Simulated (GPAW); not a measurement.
# GdBr monolayer: exchange couplings by hand from total energies

Aim: get Heisenberg couplings of GdBr monolayer from the energies of collinear orders, with pencil and paper, and test them on an order left out of the fit.

Program: GPAW 26.7.0. Level of theory: PBE with U = 6 eV on Gd f; plane waves with GPAW's PAW setups, scalar-relativistic. Results are calculated unless marked as measured.

## (1) Set-up

The cell holds 4 atoms: 2 Gd and 2 Br. Its edges and angles: a = 3.864 Å, b = 3.864 Å, c = 21.686 Å, α = 90.0°, β = 90.0°, γ = 120.0°. It derives from GdBr. one layer cut from the bulk crystal, unrelaxed, 15 A of vacuum. Vacuum lies along c.

## (2) The parallel order

All energies count from this run. A Hubbard term is added for the open shell, at a value in common use.

order1.py reads:

```python
import json
import numpy as np
from ase import Atoms
from ase.parallel import paropen, parprint
from gpaw import GPAW

atoms = Atoms(['Gd', 'Gd', 'Br', 'Br'],
    cell=[[3.864206, 0.0, 0.0],
         [-1.932103, 3.3465, 0.0],
         [0.0, 0.0, 21.685979]],
    scaled_positions=[[0.333333, 0.666667, 0.434695],
         [0.666667, 0.333333, 0.565305],
         [0.666667, 0.333333, 0.345846],
         [0.333333, 0.666667, 0.654154]],
    pbc=True,
    magmoms=[7.0, 7.0, 0.0, 0.0])
atoms.calc = GPAW(mode={'name': 'pw', 'ecut': 700},
    xc='PBE',
    kpts={'size': (6, 6, 1), 'gamma': True},
    occupations={'name': 'fermi-dirac', 'width': 0.05},
    convergence={'density': 1e-05, 'energy': 1e-05},
    maxiter=200,
    setups={'Gd': ':f,6.0'},
    symmetry={'tolerance': 1e-4},
    txt='order1.txt')
e = atoms.get_potential_energy(force_consistent=True)
res = {'free_energy': e, 'energy_sigma0': atoms.get_potential_energy(), 'fermi_energy': atoms.calc.get_fermi_level()}
res['moments'] = atoms.get_magnetic_moments().tolist()
res['total'] = atoms.get_magnetic_moment()
parprint('site moments (muB):', np.round(res['moments'], 3))
parprint(f"total moment: {res['total']:.3f} muB")
parprint(f'free energy: {e:.6f} eV')
atoms.calc.write('order1.gpw')
n = atoms.calc.get_pseudo_density()
up, down = (atoms.calc.get_pseudo_density(spin=i) for i in (0, 1))
np.savez('grids.npz', density=n, spin=up - down)
with paropen('results.json', 'w') as f:
    json.dump(res, f)
```

The run is started by

```
$ OMP_NUM_THREADS=1 mpirun -n 2 gpaw python order1.py > order1.log
```

Numbers of over 12 decimals in the logs are rounded to 6 here.

What it wrote:

```text
site moments (muB): [ 7.174e+00  7.174e+00 -7.000e-03 -7.000e-03]
total moment: 15.875 muB
free energy: -35.460527 eV

--- order1.txt ---
Input parameters:
  mode=PW(ecut=700),
  convergence={'density': 1e-05, 'energy': 1e-05},
  kpts=MonkhorstPack(size=(6, 6, 1), gamma=True),
  maxiter=200,
  occupations=Occupations(name='fermi-dirac', width=0.05),
  setups={'Gd': ':f,6.0'},
  symmetry=Symmetry(tolerance=0.0001),
[...]
|         20 |        -7.756 |     1.000 |         2.761 |     0.000 |
[...]
|         30 |        -1.708 |     1.000 |         3.656 |     0.000 |
|         31 |        -0.427 |     1.000 |         3.656 |     0.000 |
|         32 |         1.394 |     0.000 |         3.684 |     0.000 |
|        ... |               |           |               |           |
|         42 |         3.839 |     0.000 |         4.966 |     0.000 |

No gap
No difference between direct/indirect transitions

[key lines of the parts left out:]
Free energy:     -35.460527
Converged in 14 steps
dipole moment: (-0.000001, -0.000002, -0.000013)  # |e|*Ang
Fermi level: 0.732
```

The job ended after 93 s (2 MPI ranks of Intel Xeon Platinum 8559C (Emerald Rapids), shared host; peak memory 0.94 GiB; 3.1 min of CPU time).

Spin moment in the augmentation sphere by atom:

```csv
atom,spin moment in the augmentation sphere (μB)
Gd1,7.17
Gd2,7.17
Br3,-0.01
Br4,-0.01
```

Numbers from this step:

```
magnetization : 15.88 μB
final state   : ferromagnetic
```

After 14 cycles the largest moment stands at 7.17 μB.

## (3) The orders used for the fit

The other orders were run with the same settings, on meshes that hold the same points. Free energies (smearing 0.05 eV, its entropy term included) are divided by the number of Gd atoms; q is in fractions of the reciprocal vectors of the first run's cell.

```csv
order,atoms,mesh,free energy (eV),eV per Gd,largest moment (μB)
F ++,4,6×6×1,-35.4605,-17.7303,7.17
AF +-,4,6×6×1,-35.3072,-17.6536,7.14
```

## (4) Counting neighbours

With E = −Σ J e_i·e_j over ordered pairs of unit vectors, turning a neighbour from parallel to opposed costs 2J a Gd atom. So an order lies 2 Σ n J over the parallel one, n being the opposed neighbours in each shell.

```csv
shell,distance (Å),neighbours,opposed in AF +-,"opposed in AF q=(0,1/2,0) +-+-"
J1,3.61,3,3,1
J2,3.86,6,0,4
```

Only J1 is kept.

## (5) Solving

```
2 × 3 × J1 = +76.66 meV    (AF +-)
J1 = +12.78 meV
```

## (6) The test

The couplings now give the orders that were left out:

```
2 × 1 × (+12.78) = +25.56 meV    (AF q=(0,1/2,0) +-+-)
```

The runs themselves:

```csv
order,atoms,mesh,free energy (eV),eV per Gd,largest moment (μB),over the parallel order (meV),foretold (meV)
"AF q=(0,1/2,0) +-+-",8,6×3×1,-70.6110,-17.6528,7.12,+77.51,+25.56
```

## (7) One more shell

The miss asks for the next shell, which takes one more order into the fit and leaves none for a test.

```
2 × 3 × J1 = +76.66 meV    (AF +-)
2 × 1 × J1 + 2 × 4 × J2 = +77.51 meV    (AF q=(0,1/2,0) +-+-)
J1 = +12.78 meV
J2 = +6.49 meV
```

## (8) What came out

- J1 (Gd–Gd at 3.61 Å): 12.8 meV
- largest miss on the orders left out: 52 meV
- J1 with 2 shells: 12.8 meV
- J2 with 2 shells: 6.49 meV

The model misses the order left out by 52 meV, 67 % of the span of the orders, so it fails: these couplings alone don't describe the crystal. With the next shell added the couplings are J1 = +12.78 and J2 = +6.49 meV, untested. The first dropped shell that the test feels is J2 at 3.86 Å. The site moments spread by 0.76 % over the orders. In a metal couplings reach far, and the mesh was not tested. The couplings are effective ones: further shells with opposed neighbours are folded into them or show in the miss. No mean-field temperature is given: it needs a model that holds, an unfrustrated order and couplings in all three dimensions. 1 further start of the session is not used here: unfinished, off the typed pattern, on another mesh, or unable to test the next shell. The f shell is half filled, so the spin-only picture is fair.

[Logs and program files are shortened in this print: banners, set-up blocks, solver, clock and traceback lines can be left out without a mark of their own.]

[Logs are printed without paths, hosts, clocks, repeated set-up lines and the standing remarks that a program may print on its own settings, such as how far it seeks lower states.]

[Hosts, paths, dates, database ids (printed as entryN), source tags and the programs' standing remarks are cut or masked in the printed files.]

[Where a cell is said to come from a database of computed structures, the database is the Materials Project.]
